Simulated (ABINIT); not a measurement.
# Be3N2 (P6_3/mmc): G0W0 with ABINIT, start to end

Aim: the G0W0 gap of Be3N2 (P6_3/mmc) on LDA, step by step.

Main program and level: ABINIT 10.8.3; LDA and many-body steps on it, plane waves.

## (1) The structure

Symmetry: P6_3/mmc, No. 194, hexagonal system. The conventional cell has a = 2.842 Å, b = 2.842 Å, c = 9.747 Å, α = 90.00°, β = 90.00°, γ = 120.00°. Be has 4 N at 1.67 to 1.81 Å nearest. Nearest to Be lie 3 N at 1.64 Å. Nearest to N lie 6 Be at 1.81 Å. Nearest to N lie 5 Be at 1.64 to 1.67 Å. Farther neighbours and most contacts between anions are not listed.

Structure file:

```cif
data_structure
_symmetry_space_group_name_H-M 'P6_3/mmc'
_symmetry_Int_Tables_number 194
_cell_length_a 2.8417
_cell_length_b 2.8417
_cell_length_c 9.7468
_cell_angle_alpha 90.000
_cell_angle_beta 90.000
_cell_angle_gamma 120.000
_cell_volume 68.16
loop_
_atom_site_label
_atom_site_type_symbol
_atom_site_symmetry_multiplicity
_atom_site_Wyckoff_symbol
_atom_site_fract_x
_atom_site_fract_y
_atom_site_fract_z
_atom_site_occupancy
Be1 Be 4 f 0.33333 0.66667 0.07849 1
Be2 Be 2 b 0.00000 0.00000 0.25000 1
N1 N 2 a 0.00000 0.00000 0.00000 1
N2 N 2 c 0.33333 0.66667 0.25000 1
```

The cell and positions are those that the Materials Project relaxed with its own functionals (PBE, PBE+U or r2SCAN), kept fixed.

## (2) Ground state

This step: ABINIT 10.8.3; DFT, LDA, plane waves, norm-conserving pseudopotentials.

The ground-state density comes first.

run.abi reads:

```
acell 3*1.0 Angstrom
rprim 
  2.841679226310 0.000000000023 0.000000000000
  -1.420839613175 2.460966399380 0.000000000000
  0.000000000000 0.000000000000 9.746841010000
ntypat 2
znucl 4 7
natom 10
typat 1 1 1 1 1 1 2 2 2 2
xred 
  0.333333333333 0.666666666667 0.078485970000
  0.666666666667 0.333333333333 0.578485970000
  0.666666666667 0.333333333333 0.921514030000
  0.333333333333 0.666666666667 0.421514030000
  0.000000000000 0.000000000000 0.250000000000
  0.000000000000 0.000000000000 0.750000000000
  0.000000000000 0.000000000000 0.000000000000
  0.000000000000 0.000000000000 0.500000000000
  0.333333333333 0.666666666667 0.250000000000
  0.666666666667 0.333333333333 0.750000000000
pp_dirpath "pseudos"
pseudos "Be.upf, N.upf"
ecut 38
ngkpt 9 9 2
nshiftk 1
shiftk 0 0 0
kptopt 1
chksymbreak 0
nband 31
occopt 1
tolvrs 1e-10
nstep 60
prtwf 0
optforces 0
optstress 0
indata_prefix "in"
outdata_prefix "out"
tmpdata_prefix "tmp"
```

Started as:

```sh
> OMP_NUM_THREADS=1 mpirun -n 8 abinit run.abi > log
```

Numbers of over 12 decimals in the logs are rounded to 6 here.

Output:

```text
.Version 10.8.3 of ABINIT. v10.8.2 released Aug 2026.

 Symmetries : space group P6_3/m m c (#194); Bravais hP (primitive hexag.)
================================================================================
 Values of the parameters that define the memory need of the present run
     intxc =       0    ionmov =       0      iscf =       7    lmnmax =       4
     lnmax =       4     mgfft =     108  mpssoang =       2    mqgrid =    5112
     natom =      10  nloc_mem =       1    nspden =       1   nspinor =       1
    nsppol =       1      nsym =      24    n1xccc =    2501    ntypat =       2
    occopt =       1   xclevel =       1
-    mband =          31        mffmem =           1         mkmem =           3
       mpw =        5187          nfft =       97200          nkpt =          24
================================================================================
  Rough estimation (10% accuracy) of disk space for files :
================================================================================

--------------------------------------------------------------------------------
------------- Echo of variables that govern the present computation ------------
--------------------------------------------------------------------------------
 -outvars: echo values of preprocessed input variables --------
            acell      1.8897261259E+00  1.8897261259E+00  1.8897261259E+00 Bohr

      chksymbreak           0
             ecut      3.80000000E+01 Hartree
-          fftalg         312

              ixc       -1012
              kpt      0.00000000E+00  0.00000000E+00  0.00000000E+00
                       1.11111111E-01  0.00000000E+00  0.00000000E+00
                       2.22222222E-01  0.00000000E+00  0.00000000E+00
                       3.33333333E-01  0.00000000E+00  0.00000000E+00
                       4.44444444E-01  0.00000000E+00  0.00000000E+00
                       1.11111111E-01  1.11111111E-01  0.00000000E+00
                       2.22222222E-01  1.11111111E-01  0.00000000E+00
                       3.33333333E-01  1.11111111E-01  0.00000000E+00
                       4.44444444E-01  1.11111111E-01  0.00000000E+00
   [... 13 further rows ...]
                       3.33333333E-01  2.22222222E-01  5.00000000E-01
                       3.33333333E-01  3.33333333E-01  5.00000000E-01
         kptrlatt        9    0    0      0    9    0      0    0    2
          kptrlen      3.68377202E+01
P           mkmem           3
            natom          10
            nband          31
            ngfft          30      30     108
             nkpt          24
            nstep          60
             nsym          24
           ntypat           2
              occ      2.000000  2.000000  2.000000  2.000000  2.000000  2.000000
                       2.000000  2.000000  2.000000  2.000000  2.000000  2.000000
                       2.000000  2.000000  2.000000  2.000000  2.000000  2.000000
                       2.000000  2.000000  2.000000  2.000000  0.000000  0.000000
                       0.000000  0.000000  0.000000  0.000000  0.000000  0.000000
                       0.000000
        optforces           0
        optstress           0
            prtwf           0
            rprim      2.8416792263E+00  2.3000000000E-11  0.0000000000E+00
[...]
spgroup         194

           tolvrs      1.00000000E-10

             xred      3.3333333333E-01  6.6666666667E-01  7.8485970000E-02
[...]
znucl        4.00000    7.00000

================================================================================

 chkinp: Checking input parameters for consistency.

================================================================================
== DATASET  1 ==================================================================
-   mpi_nproc: 8, omp_nthreads: 1 (-1 if OMP is not activated)

--- !DatasetInfo
iteration_state: {dtset: 1, }
dimensions: {natom: 10, nkpt: 24, mband: 31, nsppol: 1, nspinor: 1, nspden: 1, mpw: 5187, }
cutoff_energies: {ecut:  38.0, pawecutdg:  -1.0, }
electrons: {nelect:   4.40000000E+01, charge:   0.00000000E+00, occopt:   1.00000000E+00, tsmear:   1.00000000E-02, }

 Real(R)+Recip(G) space primitive vectors, cartesian coordinates (Bohr,Bohr^-1):
 R(1)=  5.3699955  0.0000000  0.0000000  G(1)=  0.1862199  0.1075141  0.0000000
 R(2)= -2.6849977  4.6505525  0.0000000  G(2)=  0.0000000  0.2150282  0.0000000
 R(3)=  0.0000000  0.0000000 18.4188601  G(3)=  0.0000000  0.0000000  0.0542922
 Unit cell volume ucvol=  4.5998241E+02 bohr^3
 Angles (23,13,12)=  9.00000000E+01  9.00000000E+01  1.20000000E+02 degrees

 getcut: wavevector=  0.0000  0.0000  0.0000  ngfft=  30  30 108
         ecut(hartree)=     38.000   => boxcut(ratio)=   2.01471

--- Pseudopotential description ------------------------------------------------
- Be Generated using ONCVPSP code by D. R. Hamann
-  4.00000   4.00000  180309                  znucl, zion, pspdat
12 -1012 1 -1 1358                            pspcod,pspxc,lmax,lloc,mmax
     nproj     2     2
  pspatm : epsatm=    2.74190561
         --- l  ekb(1:nproj) -->
[...]
pspatm: atomic psp has been read  and splines computed

- N Generated using ONCVPSP code by D. R. Hamann
-  7.00000   5.00000  180309                  znucl, zion, pspdat
12 -1012 1 -1 1058                            pspcod,pspxc,lmax,lloc,mmax
     nproj     2     2
  pspatm : epsatm=    5.30777321
         --- l  ekb(1:nproj) -->
[...]
pspatm: atomic psp has been read  and splines computed

   1.65803117E+03                                ecore*ucvol(ha*bohr**3)
--------------------------------------------------------------------------------

_setup2: Arith. and geom. avg. npw (full set) are    5146.821    5146.774

================================================================================

--- !BeginCycle
iteration_state: {dtset: 1, }
solver: {iscf: 7, nstep: 60, nline: 4, wfoptalg: 0, }
tolerances: {tolvrs: 1.00E-10, }

     iter   Etot(hartree)      deltaE(h)  residm     vres2
 ETOT  1  -124.40303973608    -1.244E+02 9.282E-02 1.196E+03
 ETOT  2  -124.60055247077    -1.975E-01 1.481E-02 7.676E+02
 ETOT  3  -124.87354325498    -2.730E-01 6.416E-02 5.441E+00
 ETOT  4  -124.87459789533    -1.055E-03 6.505E-03 2.117E+00
 ETOT  5  -124.87489264233    -2.947E-04 3.749E-03 6.752E-02
 ETOT  6  -124.87489818663    -5.544E-06 4.959E-03 6.582E-03
 ETOT  7  -124.87489854560    -3.590E-07 1.640E-03 7.846E-05
 ETOT  8  -124.87489855777    -1.217E-08 1.179E-03 9.643E-07
 ETOT  9  -124.87489855801    -2.308E-10 1.382E-03 8.253E-09
 ETOT 10  -124.87489855801    -5.031E-12 7.544E-04 1.467E-11

 At SCF step   10       vres2   =  1.47E-11 < tolvrs=  1.00E-10 =>converged.

--- !ResultsGS
iteration_state: {dtset: 1, }
comment   : Summary of ground state results
lattice_vectors:
- [  5.3699955,   0.0000000,   0.0000000, ]
- [ -2.6849977,   4.6505525,   0.0000000, ]
- [  0.0000000,   0.0000000,  18.4188601, ]
lattice_lengths: [   5.37000,    5.37000,   18.41886, ]
lattice_angles: [ 90.000,  90.000, 120.000, ] # degrees, (23, 13, 12)
lattice_volume:   4.5998241E+02
convergence: {deltae: -5.031E-12, res2:  1.467E-11, residm:  7.544E-04, diffor:  0.000E+00, }
etotal    :  -1.24874899E+02
entropy   :   0.00000000E+00
fermie    :   2.16753995E-01
cartesian_stress_tensor: null
pressure_GPa: null
xred      :
- [  3.3333E-01,   6.6667E-01,   7.8486E-02, Be]
- [  6.6667E-01,   3.3333E-01,   5.7849E-01, Be]
- [  6.6667E-01,   3.3333E-01,   9.2151E-01, Be]
- [  3.3333E-01,   6.6667E-01,   4.2151E-01, Be]
- [  0.0000E+00,   0.0000E+00,   2.5000E-01, Be]
- [  0.0000E+00,   0.0000E+00,   7.5000E-01, Be]
- [  0.0000E+00,   0.0000E+00,  -1.3878E-17,  N]
- [  0.0000E+00,   0.0000E+00,   5.0000E-01,  N]
- [  3.3333E-01,   6.6667E-01,   2.5000E-01,  N]
- [  6.6667E-01,   3.3333E-01,   7.5000E-01,  N]
cartesian_forces: null
force_length_stats: {min: null, max: null, mean: null, }

 Integrated electronic density in atomic spheres:
 ------------------------------------------------
 Atom  Sphere_radius  Integrated_density
[...]
================================================================================

 ----iterations are completed or convergence reached----

 Mean square residual over all n,k,spin=   20.688E-07; max=  75.440E-05
 reduced coordinates (array xred) for   10 atoms
[...]
0.000000000000      0.000000000000      0.750000000000
       0.000000000000      0.000000000000     -0.000000000000
       0.000000000000      0.000000000000      0.500000000000
       0.333333333333      0.666666666667      0.250000000000
       0.666666666667      0.333333333333      0.750000000000
 rms dE/dt=  0.0000E+00; max dE/dt=  0.0000E+00; dE/dt below (all hartree)
    1       0.000000000000      0.000000000000      0.000000000000
    2       0.000000000000      0.000000000000      0.000000000000
    3       0.000000000000      0.000000000000      0.000000000000
    4       0.000000000000      0.000000000000      0.000000000000
    5       0.000000000000      0.000000000000      0.000000000000
    6       0.000000000000      0.000000000000      0.000000000000
    7       0.000000000000      0.000000000000      0.000000000000
    8       0.000000000000      0.000000000000      0.000000000000
    9       0.000000000000      0.000000000000      0.000000000000
   10       0.000000000000      0.000000000000      0.000000000000

 cartesian coordinates (angstrom) at end:
[...]
6      0.000000     0.000000     7.310131
    7      0.000000     0.000000    -0.000000
    8      0.000000     0.000000     4.873421
    9     -1.333e-11     1.640644     2.436710
   10      1.420840     0.820322     7.310131
 length scales=  1.889726125908  1.889726125908  1.889726125908 bohr
              =  1.000000000000  1.000000000000  1.000000000000 angstroms
 prteigrs : about to open file out_EIG
 Fermi (or HOMO) energy (hartree) =   0.21675   Average Vxc (hartree)=  -0.44449
 Eigenvalues (hartree) for nkpt=  24  k points:
 kpt#   1, nband= 31, wtk=  0.00617, kpt=  0.0000  0.0000  0.0000 (reduced coord)
  -3.34661   -3.34660   -3.34613   -3.34610   -3.30087   -3.30086   -0.37683   -0.35760
  -0.33191   -0.29769   -0.06210    0.02244    0.09017    0.17315    0.17315    0.18692
   0.18692    0.19867    0.19867    0.20230    0.21675    0.21675    0.44641    0.48079
   0.50187    0.52163    0.52163    0.54633    0.54670    0.54670    0.57087
 prteigrs : prtvol=0 or 1, do not print more k-points.

--- !EnergyTerms
iteration_state     : {dtset: 1, }
comment             : Components of total free energy in Hartree
kinetic             :  8.11253119287026E+01
hartree             :  2.02731191610118E+01
xc                  : -2.64931916093612E+01
Ewald energy        : -7.39105899591382E+01
psp_core            :  3.60455344553449E+00
local_psp           : -7.50538360536524E+01
non_local_psp       : -5.44202654711074E+01
total_energy        : -1.24874898558010E+02
total_energy_eV     : -3.39801909708971E+03
band_energy         : -4.02131564464709E+01

== END DATASET(S) ==============================================================
================================================================================

 -outvars: echo values of variables after computation  --------
           etotal     -1.2487489856E+02
            nband          31
             nkpt          24
          spgroup         194
 [... the other variables as echoed above ...]

 Calculation completed.
```

Elapsed: 18 s, on 8 MPI ranks of INTEL XEON PLATINUM 8581C at 2.10GHz (Emerald Rapids), shared host; peak memory 0.74 GiB; 2.3 min of CPU time.

This step gave:

- total energy: -3398.0191 eV
- gap: 3.452 eV
- k of the valence top: 0, 0, 0
- k of the conduction bottom: 0.4444, 0, 0
- least direct gap: 4.739 eV

The gap is indirect, with the least direct gap 1.29 eV higher.

(Part 1 of 3 ends here.)

[Paths, hosts, dates, memory and timing lines, banners, echoed tables and standing remarks are left out of the program output.]

[Logs are printed without paths, hosts, clocks, repeated set-up lines and the standing remarks that a program may print on its own settings, such as how far it seeks lower states.]

[Runs of the session that timed out or met a known fault of the program may be left out.]

[Hosts, paths, dates, database ids (printed as entryN), source tags and the programs' standing remarks are cut or masked in the printed files.]

[G0W0 gaps are taken among the corrected bands and points alone; a level outside them can change the order at an edge.]

[Where the unnamed code stands beside ABINIT at settings called matched, ABINIT's density can come from a denser mesh and the files from another edition; pairs whose starting gaps differed by over 0.03 eV were left out, so agreement reads better than it is.]
